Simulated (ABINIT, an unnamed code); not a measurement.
## A GW chain in ABINIT: MoS2 (P6_3/mmc)

How does a plane-wave GW calculation on MoS2 (P6_3/mmc) run from the first input to the gap?

Method: PBEsol and many-body steps on it, plane waves, in ABINIT 10.8.3.

This is a report of a sequence of runs, with most program output left out.

The database entry behind the starting cell differs from later determinations by our own check (about 0.3 % long), so it need not match the best structure at ambient conditions.

## Step 1: The structure

The structure is hexagonal, space group P6_3/mmc (No. 194). The conventional cell has a = 3.169 Å, b = 3.169 Å, c = 12.324 Å, α = 90.00°, β = 90.00°, γ = 120.00°. Nearest to Mo lie 6 S at 2.41 Å. Nearest to S lie 3 Mo at 2.41 Å. Farther neighbours and most contacts between anions are not listed.

The cell and positions come from the Crystallography Open Database and are kept as given unless a step says otherwise.

## Step 2: Ground state

This step: ABINIT 10.8.3; DFT, PBEsol, plane waves, norm-conserving pseudopotentials.

The ground-state density comes first.

run.abi

```
acell 3*1.0 Angstrom
rprim 
  3.169000000004 -0.000000000001 0.000000000000
  -1.584500000001 2.744434504597 0.000000000000
  0.000000000000 0.000000000000 12.324000000000
ntypat 2
znucl 42 16
natom 6
typat 1 1 2 2 2 2
xred 
  0.333333333333 0.666666666667 0.250000000000
  0.666666666667 0.333333333333 0.750000000000
  0.333333333333 0.666666666667 0.623000000000
  0.666666666667 0.333333333333 0.123000000000
  0.333333333333 0.666666666667 0.877000000000
  0.666666666667 0.333333333333 0.377000000000
pp_dirpath "pseudos"
pseudos "Mo.upf, S.upf"
ecut 36
ngkpt 6 6 2
nshiftk 1
shiftk 0 0 0
kptopt 1
chksymbreak 0
nband 33
occopt 1
tolvrs 1e-10
nstep 60
prtwf 0
optforces 0
optstress 0
indata_prefix "in"
outdata_prefix "out"
tmpdata_prefix "tmp"
```

On the command line:

```sh
$ OMP_NUM_THREADS=1 mpirun -n 4 abinit run.abi > log
```

Run time: 44 s. Hardware: 4 MPI ranks of Arm Neoverse V2, shared host; peak memory 0.5 GiB; 2.9 min of CPU time.

This step gave:

* total energy: -5029.5533 eV
* gap: 0.8460 eV
* k of the valence top: 0, 0, 0
* k of the conduction bottom: 0.1667, 0.1667, 0
* least direct gap: 1.652 eV

The gap is indirect, with the least direct gap 0.81 eV higher.

## Step 3: Empty states on the mesh, 3×3×1 mesh, 220 bands

The sums over transitions need many empty states on a uniform mesh; this step solves for them.

run.abi: that of step 2 with these lines changed.

```diff
@@ -19,3 +19,3 @@
 ecut 36
-ngkpt 6 6 2
+ngkpt 3 3 1
 nshiftk 1
@@ -24,9 +24,10 @@
 chksymbreak 0
-nband 33
-occopt 1
-tolvrs 1e-10
+iscf -2
+irdden 1
+istwfk *1
+nband 220
+nbdbuf 20
+tolwfr 1e-09
 nstep 60
-prtwf 0
-optforces 0
-optstress 0
+prtvol 0
 indata_prefix "in"
```

It took 74 s on 4 MPI ranks; peak memory 0.44 GiB; 4.9 min of CPU time.

Numbers from this step:

- gap: 1.037 eV
- k of the valence top: 0, 0, 0
- k of the conduction bottom: 0.3333, 0.3333, 0
- least direct gap: 1.652 eV
- k points computed: 3
- lowest point of the top converged band, above the valence top: 67.2012 eV

On this mesh the gap is 1.037 eV. The earlier step found 0.846 eV, so this mesh misses an edge.

## Step 4: Screening, 3×3×1 mesh, 200 bands, screening to 176.9 eV

The RPA dielectric matrix is built and inverted for each q.

This step: RPA screening on PBEsol, plane waves, norm-conserving pseudopotentials.

run.abi: that of step 3 with these lines changed.

```diff
@@ -24,10 +24,11 @@
 chksymbreak 0
-iscf -2
-irdden 1
 istwfk *1
-nband 220
-nbdbuf 20
-tolwfr 1e-09
-nstep 60
-prtvol 0
+occopt 1
+irdwfk 1
+optdriver 3
+nband 200
+ecuteps 6.5
+inclvkb 2
+awtr 1
+symchi 1
 indata_prefix "in"
```

It took 43 s on 4 MPI ranks; peak memory 1.1 GiB.

Numbers from this step:

| Property | Result |
| --- | --- |
| ε∞ with local fields, on this mesh, along the program's q direction | 17.33 |
| the same without local fields | 19.66 |
| plasma frequency | 25.86 eV |
| plane waves in the screening matrix | 573 |

Local fields lower ε∞ by 12 %. On a Γ-centred mesh this coarse the value itself is usually too large, while a short band sum pulls it down.

## Step 5: Self-energy, 3×3×1 mesh, 200 bands, screening to 176.9 eV

The self-energy is evaluated for the states that the input lists, and the levels follow from it, in one-shot runs by the linearised quasiparticle equation.

This step: G0W0 on PBEsol, plane waves, norm-conserving pseudopotentials.

run.abi: that of step 4 with these lines changed.

```diff
@@ -27,8 +27,17 @@
 irdwfk 1
-optdriver 3
+optdriver 4
 nband 200
+gwcalctyp 0
+ecutsigx 36
+symsigma 1
+nkptgw 2
+kptgw 
+  0.0000000000 0.0000000000 0.0000000000
+  0.3333333333 0.3333333333 0.0000000000
+bdgw 
+  25 28
+  25 28
 ecuteps 6.5
-inclvkb 2
-awtr 1
-symchi 1
+irdscr 1
+ppmodel 1
 indata_prefix "in"
```

It took 23 s on 4 MPI ranks; peak memory 1.1 GiB; 91 s of CPU time.

This step gave:

| Property | Result |
| --- | --- |
| G0W0 gap on the points computed | 1.729 eV |
| starting gap on the mesh | 1.037 eV |
| k of the valence top | 0, 0, 0 |
| k of the conduction bottom | 0.3333, 0.3333, 0 |
| Z at the valence top | 0.769 |
| Z at the conduction bottom | 0.767 |
| least direct G0W0 gap on the computed points | 2.274 eV |

The gap on the mesh goes from 1.04 eV to 1.73 eV, a correction of +0.69 eV. The start differs from the 0.85 eV found before because the two sample other k points.

Limits: finite bands, cutoff and mesh; no spin-orbit coupling; coarse k mesh. v1 is the top filled band, c1 the lowest empty one. Levels before and after the correction, in eV, zero at the valence-band top of each column:

```
           conduction bottom  valence top
Kohn-Sham               1.04         0.00
     G0W0               1.73         0.00
```

```
                           level  energy (eV)
Kohn-Sham                   Γ v2       -1.171
Kohn-Sham                   Γ v1        0.000
Kohn-Sham                Γ c1-c2        2.094
Kohn-Sham     (0.333 0.333 0) v2       -0.786
Kohn-Sham     (0.333 0.333 0) v1       -0.615
Kohn-Sham  (0.333 0.333 0) c1-c2        1.037
     G0W0                   Γ v2       -1.663
     G0W0                   Γ v1        0.000
     G0W0                Γ c1-c2        2.535
     G0W0     (0.333 0.333 0) v2       -0.729
     G0W0     (0.333 0.333 0) v1       -0.545
     G0W0  (0.333 0.333 0) c1-c2        1.729
```

## Step 6: Where the time went

Times are wall times on 4 MPI ranks of Arm Neoverse V2, shared host, good to a factor of about two.

```
                    step  time  share  memory (GiB)
            ground state  44 s   24 %           0.5
empty states on the mesh  74 s   40 %          0.44
               screening  43 s   23 %           1.1
             self-energy  23 s   12 %           1.1
```

## Step 7: What came out

* PBEsol gap: 0.85 eV, indirect
* G0W0 gap on the mesh: 1.73 eV
* G0W0 gap over the zone (rigid shift): 1.54 eV
* GW settings: 3×3×1 mesh, 200 bands, screening to 176.9 eV, Godby-Needs plasmon pole
* known limits: not at the basis limit; no spin-orbit coupling; coarse k mesh

**Reading.** G0W0 moves the gap on the mesh from 1.04 eV to 1.73 eV (+0.69 eV), with Z of 0.77 and 0.77 at the edges. The mesh misses the band edges by 0.19 eV in all; a rigid shift gives 1.54 eV for the zone. Local fields lower the RPA ε∞ on this mesh from 19.66 to 17.33; a Γ-centred mesh this coarse tends to raise both, most where the direct gap is narrow, while a short band sum lowers them. Only 2 of the mesh's irreducible points were corrected, so a valley elsewhere could overtake. The dearest step here is «empty states on the mesh». Bands and cutoff are finite, so the gap is not at the basis limit. The miss can reach some tenths of an eV and take either sign; the mesh is an error of its own. In the G0W0 run levels were corrected at 2 k points alone, so a gap called «on the mesh» is the least over those, and an edge elsewhere would be missed. A denser mesh or path gives a starting gap of 0.85 eV: the GW mesh misses a band edge, so its gaps are not the fundamental one. The 3×3×1 mesh is coarse for this cell, which bears on the long-range parts of exchange and screening. The many-body steps are scalar-relativistic: spin-orbit coupling is not in them.

[Paths, hosts, dates, memory and timing lines, banners, echoed tables and standing remarks are left out of the program output.]

[Logs are printed without paths, hosts, clocks, repeated set-up lines and the standing remarks that a program may print on its own settings, such as how far it seeks lower states.]

[Runs of the session that timed out or met a known fault of the program may be left out.]

[Hosts, paths, dates, database ids (printed as entryN), source tags and the programs' standing remarks are cut or masked in the printed files.]

[G0W0 gaps are taken among the corrected bands and points alone; a level outside them can change the order at an edge.]

[Where the unnamed code stands beside ABINIT at settings called matched, ABINIT's density can come from a denser mesh and the files from another edition; pairs whose starting gaps differed by over 0.03 eV were left out, so agreement reads better than it is.]
